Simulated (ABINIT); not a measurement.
# Beyond one shot: MoS2 (P6_3/mmc), part 2 of 3

How far does self-consistency move the gap of MoS2 (P6_3/mmc)?

ABINIT 10.8.3; PBEsol and many-body steps on it, plane waves. Known limits of the many-body steps: not at the basis limit; no spin-orbit coupling; coarse k mesh.

So far. Step 5 (evGW0, cycle 1): Against G0W0 in ABINIT (3×3×1 mesh, 349 bands, screening to 179.6 eV, Godby-Needs plasmon pole), the gap moves by +0.203 eV. This first cycle still uses the starting levels; it takes the full correction, at all points of the mesh, and its linearised value is 1.698 eV. Step 6 (evGW0, cycle 2): Against the cycle before, the gap moves by −0.146 eV.

The database entry behind the starting cell differs from later determinations by our own check (about 0.3 % long), so it need not match the best structure at ambient conditions.

## 7. evGW0, cycle 3

Level of this step: evGW0 on PBEsol, plane waves, norm-conserving pseudopotentials (ABINIT).

Contents of run.abi:

```
acell 3*1.0 Angstrom
rprim 
  3.169000000004 -0.000000000001 0.000000000000
  -1.584500000001 2.744434504597 0.000000000000
  0.000000000000 0.000000000000 12.324000000000
ntypat 2
znucl 42 16
natom 6
typat 1 1 2 2 2 2
xred 
  0.333333333333 0.666666666667 0.250000000000
  0.666666666667 0.333333333333 0.750000000000
  0.333333333333 0.666666666667 0.623000000000
  0.666666666667 0.333333333333 0.123000000000
  0.333333333333 0.666666666667 0.877000000000
  0.666666666667 0.333333333333 0.377000000000
pp_dirpath "pseudos"
pseudos "Mo.upf, S.upf"
ecut 36
ngkpt 3 3 1
nshiftk 1
shiftk 0 0 0
kptopt 1
chksymbreak 0
istwfk *1
occopt 1
irdwfk 1
optdriver 4
nband 349
gwcalctyp 10
ecutsigx 36
symsigma 1
nkptgw 3
kptgw 
  0.0000000000 0.0000000000 0.0000000000
  0.3333333333 0.0000000000 0.0000000000
  0.3333333333 0.3333333333 0.0000000000
bdgw 
  13 32
  13 32
  13 32
ecuteps 6.6
irdscr 1
ppmodel 1
irdqps 1
indata_prefix "in"
outdata_prefix "out"
tmpdata_prefix "tmp"
```

On the command line:

```
$ OMP_NUM_THREADS=1 mpirun -n 4 abinit run.abi > log
```

What it wrote:

```text
.Version 10.8.3 of ABINIT. v10.8.2 released Aug 2026.

 Symmetries : space group P6_3/m m c (#194); Bravais hP (primitive hexag.)
[... echo of the input left out ...]
== DATASET  1 ==================================================================
-   mpi_nproc: 4, omp_nthreads: 1 (-1 if OMP is not activated)

--- !DatasetInfo
iteration_state: {dtset: 1, }
dimensions: {natom: 6, nkpt: 3, mband: 349, nsppol: 1, nspinor: 1, nspden: 1, mpw: 7476, }
cutoff_energies: {ecut:  36.0, pawecutdg:  -1.0, }
[...]
Convergence of QP corrections
 >>>>> For spin  1 <<<<<
.  kptgw no:  1; Maximum DeltaE = (   0.000   0.000) for band index:  1
.  kptgw no:  2; Maximum DeltaE = (  -0.013   0.002) for band index: 16
.  kptgw no:  3; Maximum DeltaE = (  -0.009   0.000) for band index:  1

== END DATASET(S) ==============================================================
================================================================================

 -outvars: echo values of variables after computation  --------
           etotal      0.0000000000E+00
            nband         349
             nkpt           3
          spgroup         194
 [... the other variables as echoed above ...]

 Calculation completed.
```

Elapsed: 5.1 min, on 4 MPI ranks of Arm Neoverse V2, shared host; peak memory 1.6 GiB; 20 min of CPU time.

This step gave:

```
quasiparticle gap on the points computed              : 1.780 eV
gap of the density functional on the mesh             : 1.037 eV
k of the valence top                                  : 0, 0, 0
k of the conduction bottom                            : 0.3333, 0.3333, 0
least direct quasiparticle gap on the computed points : 2.324 eV
```

Against the cycle before, the gap moves by +0.025 eV.

## 8. evGW0, cycle 4

run.abi is that of step 7.

What it wrote:

```text
.Version 10.8.3 of ABINIT. v10.8.2 released Aug 2026.

 Symmetries : space group P6_3/m m c (#194); Bravais hP (primitive hexag.)
[... echo of the input left out ...]
== DATASET  1 ==================================================================
-   mpi_nproc: 4, omp_nthreads: 1 (-1 if OMP is not activated)

--- !DatasetInfo
iteration_state: {dtset: 1, }
dimensions: {natom: 6, nkpt: 3, mband: 349, nsppol: 1, nspinor: 1, nspden: 1, mpw: 7476, }
cutoff_energies: {ecut:  36.0, pawecutdg:  -1.0, }
[...]
Convergence of QP corrections
 >>>>> For spin  1 <<<<<
.  kptgw no:  1; Maximum DeltaE = (   0.000   0.000) for band index:  2
.  kptgw no:  2; Maximum DeltaE = (   0.001  -0.000) for band index:  5
.  kptgw no:  3; Maximum DeltaE = (   0.001  -0.000) for band index:  1

== END DATASET(S) ==============================================================
================================================================================

 -outvars: echo values of variables after computation  --------
           etotal      0.0000000000E+00
            nband         349
             nkpt           3
          spgroup         194
 [... the other variables as echoed above ...]

 Calculation completed.
```

Elapsed: 5 min, on 4 MPI ranks; peak memory 1.6 GiB.

Numbers from this step:

| Quantity | Value |
| --- | --- |
| quasiparticle gap on the points computed | 1.777 eV |
| gap of the density functional on the mesh | 1.037 eV |
| k of the valence top | 0, 0, 0 |
| k of the conduction bottom | 0.3333, 0.3333, 0 |
| least direct quasiparticle gap on the computed points | 2.321 eV |

Against the cycle before, the gap moves by −0.003 eV.

## 9. Screening, 3×3×1 mesh, 349 bands, screening to 179.6 eV

This step: RPA screening on PBEsol, plane waves, norm-conserving pseudopotentials.

run.abi, as its differences from that of step 8:

```diff
@@ -27,20 +27,13 @@
 irdwfk 1
-optdriver 4
+optdriver 3
 nband 349
+ecuteps 6.6
+inclvkb 2
+awtr 1
+symchi 1
 gwcalctyp 10
-ecutsigx 36
-symsigma 1
-nkptgw 3
-kptgw 
-  0.0000000000 0.0000000000 0.0000000000
-  0.3333333333 0.0000000000 0.0000000000
-  0.3333333333 0.3333333333 0.0000000000
-bdgw 
-  13 32
-  13 32
-  13 32
-ecuteps 6.6
-irdscr 1
-ppmodel 1
-irdqps 1
+mbpt_sciss 0.581 eV
+nqptdm 1
+qptdm 
+  0 0 0
 indata_prefix "in"
```

What it wrote:

```text
.Version 10.8.3 of ABINIT. v10.8.2 released Aug 2026.

 Symmetries : space group P6_3/m m c (#194); Bravais hP (primitive hexag.)
[... echo of the input left out ...]
== DATASET  1 ==================================================================
-   mpi_nproc: 4, omp_nthreads: 1 (-1 if OMP is not activated)

--- !DatasetInfo
iteration_state: {dtset: 1, }
dimensions: {natom: 6, nkpt: 3, mband: 349, nsppol: 1, nspinor: 1, nspden: 1, mpw: 7476, }
cutoff_energies: {ecut:  36.0, pawecutdg:  -1.0, }
electrons: {nelect:   5.20000000E+01, charge:   0.00000000E+00, occopt:   1.00000000E+00, tsmear:   1.00000000E-02, }

 SCREENING: Calculation of the susceptibility and dielectric matrices

 Based on a program developped by R.W. Godby, V. Olevano, G. Onida, and L. Reining.
 Incorporated in ABINIT by V. Olevano, G.-M. Rignanese, and M. Torrent.
.Using double precision arithmetic ; gwpc =  8

[... cell and pseudopotentials left out ...]
--------------------------------------------------------------------------------

 ==== K-mesh for the wavefunctions ====
 Number of points in the irreducible wedge :     3
[... list of points left out ...]
 Together with 24 symmetry operations and time-reversal symmetry
 yields     9 points in the full Brillouin Zone.

 ==== Q-mesh for the screening function ====
 Number of points in the irreducible wedge :     3
[... list of points left out ...]
 Together with 24 symmetry operations and time-reversal symmetry
 yields     9 points in the full Brillouin Zone.

 setmesh: FFT mesh size selected  =    20x   20x   90
          total number of points  =        36000

 vcoul_init : cutoff-mode = AUXILIARY_FUNCTION
 q-points for optical limit:   1
     1)      0.000010    0.000020    0.000030

 Dielectric matrix will be calculated only for some
 selected q points provided by the user through the input variables
 nqptdm and qptdm

- screening: taking advantage of time-reversal symmetry
- Maximum band index for partially occupied states nbvw = 26
- Remaining bands to be divided among processors   nbcw = 323
- Number of bands treated by each node ~80

 rdqps: reading QP wavefunctions of the previous step
        looking for file in_QPS
 file not found, 1st iteration initialized with KS eigenelements

 screening : performing a first self-consistency
 update of the energies in W by a scissor operator
 applying a scissor operator of [eV] :   0.581

 Number of electrons calculated from density =   52.0000; Expected =   52.0000
 average of density, n =  0.071892
 r_s =    1.4919
 omega_plasma =   25.8640 [eV]

 calculating chi0 at frequencies [eV] :
  1    0.000000E+00    0.000000E+00
  2    0.000000E+00    2.586399E+01

--------------------------------------------------------------------------------
  q-point number  1        q = ( 0.000000, 0.000000, 0.000000) [r.l.u.]
--------------------------------------------------------------------------------
[... chi0 elements left out ...]
 For q-point:  0.000010 0.000020 0.000030
  dielectric constant =  14.7159
  dielectric constant without local fields =  16.3960

  Average fulfillment of the sum rule on Im[epsilon] for q-point    1 :     90.57  [%]
[... wings left out ...]
== END DATASET(S) ==============================================================
================================================================================

 -outvars: echo values of variables after computation  --------
           etotal      0.0000000000E+00
            nband         349
             nkpt           3
          spgroup         194
 [... the other variables as echoed above ...]

 Calculation completed.
```

Elapsed: 44 s, on 4 MPI ranks; peak memory 1.4 GiB; 2.9 min of CPU time.

Numbers from this step:

| Quantity | Value |
| --- | --- |
| ε∞ with local fields, on this mesh, along the program's q direction | 14.72 |
| the same without local fields | 16.40 |
| plasma frequency | 25.86 eV |
| plane waves in the screening matrix | 585 |

This screening uses the functional's bands under a rigid shift, the mean opening of the cycle before.

## 10. Screening, 3×3×1 mesh, 349 bands, screening to 179.6 eV

This step: RPA screening on PBEsol from quasiparticle energies, plane waves, norm-conserving pseudopotentials.

run.abi, as its differences from that of step 9:

```diff
@@ -33,7 +33,8 @@
 symchi 1
+irdqps 1
 gwcalctyp 10
-mbpt_sciss 0.581 eV
-nqptdm 1
+nqptdm 2
 qptdm 
-  0 0 0
+  0.3333333333 0.0000000000 0.0000000000
+  0.3333333333 0.3333333333 0.0000000000
 indata_prefix "in"
```

Contents of mrgscr.stdin:

```
2
merged
q0_SCR
out_SCR
1
```

On the command line:

```
$ OMP_NUM_THREADS=1 mpirun -n 4 abinit run.abi > log; mrgscr < mrgscr.stdin
```

What it wrote:

```text
.Version 10.8.3 of ABINIT. v10.8.2 released Aug 2026.

 Symmetries : space group P6_3/m m c (#194); Bravais hP (primitive hexag.)
[... echo of the input left out ...]
== DATASET  1 ==================================================================
-   mpi_nproc: 4, omp_nthreads: 1 (-1 if OMP is not activated)

--- !DatasetInfo
iteration_state: {dtset: 1, }
dimensions: {natom: 6, nkpt: 3, mband: 349, nsppol: 1, nspinor: 1, nspden: 1, mpw: 7476, }
cutoff_energies: {ecut:  36.0, pawecutdg:  -1.0, }
[...]
q-point number  2        q = ( 0.333333, 0.333333, 0.000000) [r.l.u.]
--------------------------------------------------------------------------------
[... chi0 elements left out ...]
  Average fulfillment of the sum rule on Im[epsilon] for q-point    3 :     86.84  [%]

== END DATASET(S) ==============================================================
================================================================================

 -outvars: echo values of variables after computation  --------
           etotal      0.0000000000E+00
            nband         349
             nkpt           3
          spgroup         194
 [... the other variables as echoed above ...]

 Calculation completed.
```

Run time: 26 s. Hardware: 4 MPI ranks; peak memory 1.2 GiB.

This step gave:

| Item | Value |
| --- | --- |
| plasma frequency | 25.86 eV |
| plane waves in the screening matrix | 585 |

This screening reads the quasiparticle levels of the cycle before.

## 11. evGW, cycle 1

This step: evGW on PBEsol, plane waves, norm-conserving pseudopotentials.

run.abi, as its differences from that of step 10:

```diff
@@ -27,14 +27,20 @@
 irdwfk 1
-optdriver 3
+optdriver 4
 nband 349
-ecuteps 6.6
-inclvkb 2
-awtr 1
-symchi 1
-irdqps 1
 gwcalctyp 10
-nqptdm 2
-qptdm 
+ecutsigx 36
+symsigma 1
+nkptgw 3
+kptgw 
+  0.0000000000 0.0000000000 0.0000000000
   0.3333333333 0.0000000000 0.0000000000
   0.3333333333 0.3333333333 0.0000000000
+bdgw 
+  13 32
+  13 32
+  13 32
+ecuteps 6.6
+irdscr 1
+ppmodel 1
+irdqps 1
 indata_prefix "in"
```

On the command line:

```
$ OMP_NUM_THREADS=1 mpirun -n 4 abinit run.abi > log
```

What it wrote:

```text
.Version 10.8.3 of ABINIT. v10.8.2 released Aug 2026.

 Symmetries : space group P6_3/m m c (#194); Bravais hP (primitive hexag.)
[... echo of the input left out ...]
== DATASET  1 ==================================================================
-   mpi_nproc: 4, omp_nthreads: 1 (-1 if OMP is not activated)

--- !DatasetInfo
iteration_state: {dtset: 1, }
dimensions: {natom: 6, nkpt: 3, mband: 349, nsppol: 1, nspinor: 1, nspden: 1, mpw: 7476, }
cutoff_energies: {ecut:  36.0, pawecutdg:  -1.0, }
[...]
Convergence of QP corrections
 >>>>> For spin  1 <<<<<
.  kptgw no:  1; Maximum DeltaE = (   0.000   0.000) for band index:  3
.  kptgw no:  2; Maximum DeltaE = (  -0.040   0.000) for band index:  2
.  kptgw no:  3; Maximum DeltaE = (  -0.044  -0.002) for band index:  3

== END DATASET(S) ==============================================================
================================================================================

 -outvars: echo values of variables after computation  --------
           etotal      0.0000000000E+00
            nband         349
             nkpt           3
          spgroup         194
 [... the other variables as echoed above ...]

 Calculation completed.
```

The job ended after 5 min (4 MPI ranks; peak memory 1.6 GiB).

Numbers from this step:

```
quasiparticle gap on the points computed              : 1.848 eV
gap of the density functional on the mesh             : 1.037 eV
k of the valence top                                  : 0, 0, 0
k of the conduction bottom                            : 0.3333, 0.3333, 0
least direct quasiparticle gap on the computed points : 2.395 eV
```

Against G0W0 in ABINIT (3×3×1 mesh, 349 bands, screening to 179.6 eV, Godby-Needs plasmon pole), the gap moves by +0.150 eV.

## 12. Screening, 3×3×1 mesh, 349 bands, screening to 179.6 eV

This step: RPA screening on PBEsol, plane waves, norm-conserving pseudopotentials.

run.abi, as its differences from that of step 11:

```diff
@@ -27,20 +27,13 @@
 irdwfk 1
-optdriver 4
+optdriver 3
 nband 349
+ecuteps 6.6
+inclvkb 2
+awtr 1
+symchi 1
 gwcalctyp 10
-ecutsigx 36
-symsigma 1
-nkptgw 3
-kptgw 
-  0.0000000000 0.0000000000 0.0000000000
-  0.3333333333 0.0000000000 0.0000000000
-  0.3333333333 0.3333333333 0.0000000000
-bdgw 
-  13 32
-  13 32
-  13 32
-ecuteps 6.6
-irdscr 1
-ppmodel 1
-irdqps 1
+mbpt_sciss 0.661 eV
+nqptdm 1
+qptdm 
+  0 0 0
 indata_prefix "in"
```

What it wrote:

```text
.Version 10.8.3 of ABINIT. v10.8.2 released Aug 2026.

 Symmetries : space group P6_3/m m c (#194); Bravais hP (primitive hexag.)
[... echo of the input left out ...]
== DATASET  1 ==================================================================
-   mpi_nproc: 4, omp_nthreads: 1 (-1 if OMP is not activated)

--- !DatasetInfo
iteration_state: {dtset: 1, }
dimensions: {natom: 6, nkpt: 3, mband: 349, nsppol: 1, nspinor: 1, nspden: 1, mpw: 7476, }
cutoff_energies: {ecut:  36.0, pawecutdg:  -1.0, }
[...]
[... chi0 elements left out ...]
 For q-point:  0.000010 0.000020 0.000030
  dielectric constant =  14.4298
  dielectric constant without local fields =  16.0492

  Average fulfillment of the sum rule on Im[epsilon] for q-point    1 :     91.00  [%]
[... wings left out ...]
== END DATASET(S) ==============================================================
================================================================================

 -outvars: echo values of variables after computation  --------
           etotal      0.0000000000E+00
            nband         349
             nkpt           3
          spgroup         194
 [... the other variables as echoed above ...]

 Calculation completed.
```

Elapsed: 44 s, on 4 MPI ranks; peak memory 1.4 GiB.

Numbers from this step:

```
ε∞ with local fields, on this mesh, along the program's q direction : 14.43
the same without local fields                                       : 16.05
plasma frequency                                                    : 25.86 eV
plane waves in the screening matrix                                 : 585
```

This screening uses the functional's bands under a rigid shift, the mean opening of the cycle before.

(Continued in part 3 of 3.)

[Paths, hosts, dates, memory and timing lines, banners, echoed tables and standing remarks are left out of the program output.]

[Logs are printed without paths, hosts, clocks, repeated set-up lines and the standing remarks that a program may print on its own settings, such as how far it seeks lower states.]

[Runs of the session that timed out or met a known fault of the program may be left out.]

[Hosts, paths, dates, database ids (printed as entryN), source tags and the programs' standing remarks are cut or masked in the printed files.]

[G0W0 gaps are taken among the corrected bands and points alone; a level outside them can change the order at an edge.]

[Where the unnamed code stands beside ABINIT at settings called matched, ABINIT's density can come from a denser mesh and the files from another edition; pairs whose starting gaps differed by over 0.03 eV were left out, so agreement reads better than it is.]
